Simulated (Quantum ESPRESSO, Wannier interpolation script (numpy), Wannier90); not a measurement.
# Strain and the Hall conductivities of MnS, part 2 of 2

How sensitive is the Hall response of MnS to the lattice?

Quantum ESPRESSO and Wannier90; PBE with U = 4 eV on Mn, plane waves, spinors with spin–orbit coupling; Wannier interpolation.

So far. Step 2 (SCF on spinors, Quantum ESPRESSO): The run ends ferromagnetic, in the typed pattern. Step 7 (The state with spin–orbit coupling, Quantum ESPRESSO): The run ends ferromagnetic, in the typed pattern.

## (8) Wannier90

Level of this step: PBE+U plane-wave DFT on spinors with spin-orbit coupling, PseudoDojo norm-conserving fully relativistic potentials; Wannier functions (Wannier90).

Wannier90 is run for this member, with no localisation steps.

Input file w.win:

```
num_wann = 20
num_bands = 32
exclude_bands = 1-8
dis_win_max = 19.59
dis_froz_max = 11.33
dis_num_iter = 100
dis_conv_tol = 1e-7
dis_mix_ratio = 0.8
num_iter = 0
conv_tol = 1e-6
conv_window = 4
num_print_cycles = 50
guiding_centres = true
spinors = true
spn_formatted = true
write_u_matrices = true
begin projections
f=0.000000,0.000000,0.000000:s;d
f=0.250000,0.250000,0.250000:s;p
end projections
begin unit_cell_cart
ang
 0.00000000 3.02400000 2.69430126
 2.69430126 0.00000000 2.69430126
 2.69430126 3.02400000 0.00000000
end unit_cell_cart
begin atoms_frac
Mn 0.00000000 0.00000000 0.00000000
S 0.25000000 0.25000000 0.25000000
end atoms_frac
mp_grid = 4 4 4
begin kpoints
 0.0000000000 0.0000000000 0.0000000000
 0.0000000000 0.0000000000 0.2500000000
 0.0000000000 0.0000000000 0.5000000000
 ... (the rest of the uniform mesh)
end kpoints
```

Run with:

```bash
OMP_NUM_THREADS=1 mpirun -n 4 wannier90.x w > wannier90.out
```

The program printed:

```text
[excerpt: banners, tables of k-points and intermediate centres left out]
                                    SYSTEM
                                    ------
                              Lattice Vectors (Ang)
                    a_1     0.000000   3.024000   2.694301
                    a_2     2.694301   0.000000   2.694301
                    a_3     2.694301   3.024000   0.000000
                   Unit Cell Volume:      43.90400  (Ang^3)
                        Reciprocal-Space Vectors (Ang^-1)
                    b_1    -1.166014   1.038886   1.166014
[...]
 All done: wannier90 exiting
```

Wannier90's subspace iteration was stopped at its cap, which is common practice; the check of the interpolation is the first test of the model.

This step gave:

```yaml
gauge_invariant_spread: 22.88 Å²
diagonal_spread: 1.828 Å²
off_diagonal_spread: 12.25 Å²
total_spread: 36.95 Å²
```

Interpolated by postw90 (geninterp) along a path through the zone, the model misses the run's bands near the Fermi energy by 76 meV r.m.s. (443 meV at most).

## (9) Sums over the zone

The same sums are made on Wannier90's model.

Input file berry.in:

```
seed = w
model = wannier90
reduce_mesh = true
fermi_energy = 7.88494
temperature = 300
threads = 4
moments = -0.000 4.368 -0.000  -0.000 0.052 0.000
meshes = 32 32 32  64 64 64  96 96 96
outer_window = -6.39 19.59
frozen_window = -6.39 11.33
broadening = 0.2
plane = -0.5 -0.5 -0.0  1 0 0  0 1 0
plane_points = 61
filled_bands = 13
```

Run with:

```bash
python berry.py berry.in
```

The program printed:

```text
Wannier interpolation of Berry-phase quantities

 bands 32, functions 20, k-points 64 (4 4 4), neighbours 10
 states in the outer window: 27 to 31; frozen: 17 to 19
 subspace: Omega_I = 22.8757 A^2 [...]; least singular value of the projections 4.11e-11; [...]; share on the trial orbitals 0.9402
 total spread 36.9537 A^2
   n      centre (A)                     spread (A^2)
   1    0.0713    0.1044   -0.0798     6.1297
   2    0.0400    0.1109   -0.0826     6.2441
   3    0.0010    0.0001    0.0052     0.8998
   4    0.0006    0.0001    0.0050     0.9002
   5   -0.0001   -0.0002    0.0001     0.9244
   6   -0.0001   -0.0002    0.0001     0.9244
[...]
sums are averaged over 8 operations of the point group (4 with time reversal)
 model ready after 0 s

 anomalous Hall conductivity at the Fermi level (S/cm)
   mesh            T = 0: yz          zx          xy    |  T: yz          zx          xy       seconds   points summed
   32   32   32          0.0         0.0         0.0  |         0.0         0.0         0.0       8.8     32768
   64   64   64          0.0         1.2         0.0  |         0.0         1.2         0.0      10.4     37696
   96   96   96          0.0         1.0         0.0  |         0.0         1.0         0.0      31.3    121024
 mesh 32 32 32: spin Hall z:xy x:yz y:zx      -1.4      -1.1      -2.9; orbital    -149.1    -165.5    -149.0; Nernst   0.000   0.000   0.000
 mesh 64 64 64: spin Hall z:xy x:yz y:zx      -1.4      -1.1      -2.5; orbital    -150.5    -167.6    -149.6; Nernst   0.000   0.000   0.000
 mesh 96 96 96: spin Hall z:xy x:yz y:zx      -1.4      -1.1      -2.4; orbital    -150.3    -167.2    -149.4; Nernst   0.000   0.000   0.000
 largest part removed by the averaging on the shifted mesh 32 32 32 (noise of model and mesh): ahc 0, shc 7, ohc 19

 at the Fermi level, T = 300 K: states below 13.000, density of states 0.000 /eV a cell
[...]
plasma energies xx yy zz (eV):    0.000    0.000    0.000
 spin moment of the model (muB):    0.000    4.999    0.000
 orbital moment about the atoms (muB):   0.0000   0.0064   0.0000
 spin Hall conductivity ((hbar/e) S/cm); rows current, columns field
   x         0.0        0.0        0.0
             0.0        0.0       -1.1
             0.0        1.4        0.0
   y         0.0        0.0        2.4
             0.0        0.0        0.0
            -2.4        0.0        0.0
   z         0.0       -1.4        0.0
             1.1        0.0        0.0
             0.0        0.0        0.0
 orbital (atom-centred) Hall conductivity ((hbar/e) S/cm); rows current, columns field
   x         0.0        0.0        0.0
             0.0        0.0     -167.2
             0.0      150.3        0.0
   y         0.0        0.0      149.4
             0.0        0.0        0.0
          -149.4        0.0        0.0
   z         0.0     -150.3        0.0
           167.2        0.0        0.0
             0.0        0.0        0.0
[...]
curvature map on 61 x 61 points: largest |Omega| x y z (A^2)        2.1        1.3        2.2

 hybrid Wannier centres of the lowest 13 bands of the model
   normal  place   least direct gap (eV)   Chern number
   b1      0.0          1.192                  0
   b1      0.5          3.404                  0
   b2      0.0          1.192                  0
   b2      0.5          3.402                  0
   b3      0.0          1.192                  0
   b3      0.5          3.405                  0

 done after 56 s
```

It took 57 s on 4 threads; peak memory 0.14 GiB; 3.4 min of CPU time.

The model misses the run's bands near the Fermi energy by more than 50 meV r.m.s. or 400 meV, so its sums are not taken as properties.

Read from the output:

```yaml
least_singular_value_of_the_projections: 4.11e-11
miss_along_the_path_near_the_fermi_energy_r_m_s: 0.0762 eV
miss_along_the_path_near_the_fermi_energy_largest: 0.4433 eV
```

## (10) Results

```json
{
  "comparison": "none obtained"
}
```

Fewer than two runs gave values that stand (unstrained: the model missed its limits, axial strain +0.080: the model missed its limits, volume strain +0.060: the model missed its limits, axial strain +0.020: the model missed its limits and axial strain +0.040: the model missed its limits), so the series gives no comparison.

[Logs and program files are shortened in this print: banners, set-up blocks, solver, clock and traceback lines can be left out without a mark of their own.]

[Logs are printed without paths, hosts, clocks, repeated set-up lines and the standing remarks that a program may print on its own settings, such as how far it seeks lower states.]

[Hosts, paths, dates, database ids (printed as entryN), source tags and the programs' standing remarks are cut or masked in the printed files.]

[Where a cell is said to come from a database of computed structures, the database is the Materials Project.]

[Lattice constants of own cells that a recipe calls measured were typed without a cited source.]

[This study's Quantum ESPRESSO runs used version 7.5.]
